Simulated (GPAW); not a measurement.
# Bulk plasmon energy of zinc-blende GaN and its dispersion with momentum transfer

## What is wanted

In electron energy-loss spectroscopy of a GaN film, the bulk plasmon is the strong, broad peak that sets the scale of multiple scattering and enters thickness estimates. This memo estimates its energy for the cubic zinc-blende phase, and its shift when the fast electron transfers a wavenumber q, from the valence-electron density and the static electronic dielectric constant.

## Model

A field acting on a free electron displaces it by an amount proportional to −1/ω². Summed over n electrons per volume, this gives

ε(ω) = 1 − ω_p²/ω²

The loss function −Im(1/ε) peaks where ε passes through zero, provided damping is weak. In a semiconductor the electrons are bound. The first approximation is to give them all one resonance energy E_P, the Penn gap. With E = ħω,

ε(E) = 1 + (ħω_p)²/(E_P² − E²)

The zero then lies at

E_pl(0)² = (ħω_p)² + E_P²

and the static limit, ε∞ = 1 + (ħω_p)²/E_P², fixes E_P.

For the motion with q, the crystal is replaced by a free-electron gas. The Lindhard function expanded for small q gives ω² = ω_p² + (3/5)v_F²q², where v_F is the Fermi velocity. Taking the square root to first order in q² gives

ħω ≈ ħω_p + α ħ²q²/m₀, α = 3E_F/(5ħω_p)

This shift is added to E_pl(0) unchanged, which is a further approximation.

| quantity | symbol | value | unit | origin |
| --- | --- | --- | --- | --- |
| volume of the cell | V | 22.89 | Å³ | from the cell |
| valence electrons in the cell: 1 Ga × 3 + 1 N × 5 (filled d shells not counted) | N | 8 | – | counted from the periodic table |
| origin of the cell | cell | relaxed in a database (semilocal DFT) | – | structure |
| k-point mesh of the calculation | k | 13×13×13 | – | setting of the run |
| cutoff for local fields | E_LF | 50 | eV | setting of the run |
| broadening | η | 0.15 | eV | setting of the run |
| smallest momentum transfer computed | q_1 | 0.1857 | 1/Å | set by the mesh and the cell |
| static electronic dielectric constant along q, RPA with local fields | ε_∞ | 5.821 | – | computed [1] |
| highest computed band above the Fermi level | E_top | 28.3 | eV | computed [2] |
| width of the computed loss peak at six tenths of its height | w | 4.7 | eV | computed [2] |

[1] Computed: GPAW 26.7.0, DFT, PBE, plane-wave PAW (GPAW data sets), scalar-relativistic, linear-response TDDFT, optical limit.

[2] Computed: GPAW 26.7.0, DFT, PBE, plane-wave PAW (GPAW data sets), scalar-relativistic, linear-response TDDFT, finite momentum transfer.

Constants: ħ^2/2m_0 = 3.81 eV Å²; e^2/4πε_0 = 14.4 eV Å; a_B = 0.52918 Å.

The starting structure of one or more of the runs was taken from the Materials Project. The eight valence electrons exclude the filled Ga 3d shell.

## Working

**Density and free-electron plasma energy**

n = N/V = 8/22.89 Å³ = 0.3495 Å⁻³

(ħω_p)² = 8πn (e²/4πε₀)(ħ²/2m₀)

ħω_p = √(8π × 0.3495 Å⁻³ × 14.4 eV Å × 3.81 eV Å²) = 21.95 eV

The lengths cancel under the root and leave eV².

**Binding**

E_P = ħω_p/√(ε∞ − 1) = 21.95 eV/√(5.821 − 1) = 9.997 eV

E_pl(0) = √(21.95² + 9.997²) eV = 24.12 eV

Binding thus raises the plasmon by 2.17 eV. The result depends weakly on ε∞: a 10 % error there moves E_pl(0) by only about 1 %, because the plasmon lies well above the Penn gap.

**Electron-gas parameters**

r_s = (3/4πn)^(1/3)/a_B = (3/(4π × 0.3495 Å⁻³))^(1/3)/0.52918 Å = 1.66

k_F = (3π²n)^(1/3) = (3π² × 0.3495 Å⁻³)^(1/3) = 2.179 Å⁻¹

E_F = (ħ²/2m₀)k_F² = 3.81 eV Å² × (2.179 Å⁻¹)² = 18.09 eV

The value of r_s lies a little below those of the densest simple metals. E_F describes the equivalent electron gas and is not a level in GaN.

**Motion with q**

α = 3E_F/(5ħω_p) = 3 × 18.09 eV/(5 × 21.95 eV) = 0.494

At the smallest momentum transfer of the fuller calculation, q₁ = 0.1857 Å⁻¹,

E_pl(q₁) = E_pl(0) + 2α(ħ²/2m₀)q₁²

E_pl(q₁) = 24.12 eV + 2 × 0.494 × 3.81 eV Å² × (0.1857 Å⁻¹)² = 24.25 eV

The rise is 0.13 eV. Doubling q would make it four times as large, about half an electronvolt.

**End of the free-electron mode**

The mode can decay into electron-hole pairs once its phase velocity falls to about v_F:

q_c ≈ ω_p/v_F = ħω_p/(2(ħ²/2m₀)k_F)

q_c ≈ 21.95 eV/(2 × 3.81 eV Å² × 2.179 Å⁻¹) = 1.32 Å⁻¹

In the crystal, interband transitions damp the plasmon well below this limit, so q_c marks where the mode is lost, not where its broadening begins.

| step | symbol | value | unit |
| --- | --- | --- | --- |
| valence-electron density | n | 0.3495 | 1/Å³ |
| free-electron plasma energy | ħω_p | 21.95 | eV |
| density parameter | r_s | 1.66 | – |
| Fermi wavenumber | k_F | 2.179 | 1/Å |
| Fermi energy | E_F | 18.09 | eV |
| Penn gap | E_P | 9.997 | eV |
| plasmon energy at q = 0 | E_pl(0) | 24.12 | eV |
| dispersion coefficient | α | 0.494 | – |
| critical wavenumber | q_c | 1.32 | 1/Å |
| plasmon energy at the smallest q | E_pl(q_1) | 24.25 | eV |

## How far the estimate holds

The reference is a computed spectrum, not a measurement. It comes from linear-response theory in the random-phase approximation (RPA) with local fields, on PBE bands. Its plasmon energy is the maximum of the loss curve at q₁ after Gaussian smoothing, which removes the jaggedness left by the finite k-point mesh.

| quantity | by hand | reference | unit | hand value less reference |
| --- | --- | --- | --- | --- |
| plasmon energy at the smallest q, against the maximum of the smoothed loss function (RPA with local fields) | 24.25 | 21.3 (a) | eV | +2.95 (+13.8 %) |
| free-electron value alone | 21.95 | 21.3 (a) | eV | +0.65 (+3.1 %) |

(a) Full calculation, as in [2].

The bound-electron estimate is 2.95 eV too high. The computed peak is 4.7 eV wide at six tenths of its height, which leaves its maximum uncertain by perhaps 1 eV, too little to cover the miss. Dispersion cannot explain it either, since removing it altogether would lower the estimate by only 0.13 eV.

The likely cause is the single resonance. Let the electrons have several resonances E_j with shares f_j that add up to one. The condition ε = 0 becomes

Σ f_j (ħω_p)²/(E² − E_j²) = 1

If every E_j lay below the plasmon, each term would be at least f_j(ħω_p)²/E², and the zero could not fall below ħω_p. Resonances above the plasmon contribute with the opposite sign and pull the zero down. Suppose a share s lies so high that it hardly responds, either statically or at the plasmon energy. Then (ħω_p)² is reduced by the factor 1 − s, and so is E_P² at fixed ε∞, so that E_pl scales as √(1 − s). A share of roughly a quarter would account for the miss. This is an argument for the cause and its size; the distribution of strength itself is not used here.

The free-electron value differs from the reference by only 0.65 eV, which is agreement within the uncertainty of the peak. It rests on cancelling errors: leaving out the binding lowers the energy, while letting all eight electrons respond freely raises it.

For a real crystal, the reference has errors of its own. Its bands end 28.3 eV above the Fermi level, and the missing higher transitions would lower the plasmon slightly. The data sets freeze the Ga 3d shell, whose polarisation would also lower it. Since 3d excitations in GaN set in near the plasmon energy, they may reshape the peak as well. An error in the cell matters less: a 2 % change of volume moves the free-electron plasma energy by only about 1 %, upward if the cell shrinks. A calculation with the 3d electrons active and more empty bands would settle the first two points.

The dispersion is not tested by this comparison, because the predicted shift at q₁ is smaller than the uncertainty of the peak. The RPA also omits the exchange-correlation kernel, which lowers α in real solids, so 0.494 is better read as an upper guide. A test needs loss spectra at several larger q, still well below q_c; these are not used here.

For planning a measurement, the computed 21.3 eV is the better guide than the bound-electron estimate. A doubt of one to two electronvolts is reasonable, with the real peak more likely below that value than above it, and moving upward roughly as q².

Wall times in the study that this comes from, which may hold more runs than are used here (GPAW, PBE, GaN, 2 atoms, cutoff 500 eV), all on 1 thread of Intel Xeon at 2.60GHz (Ice Lake), shared host:

| run | k-mesh | local-field cutoff | wall time |
| --- | --- | --- | --- |
| SCF | 9×9×9 | – | 5.3 s |
| states at fixed density | 13×13×13 | – | 17 s |
| dielectric function | 13×13×13 | 50 eV | 4.3 s |
| loss spectrum | 13×13×13 | 50 eV | 26 s |

Each time is that of one step. Some steps read the files of earlier runs, which need not all be listed here.
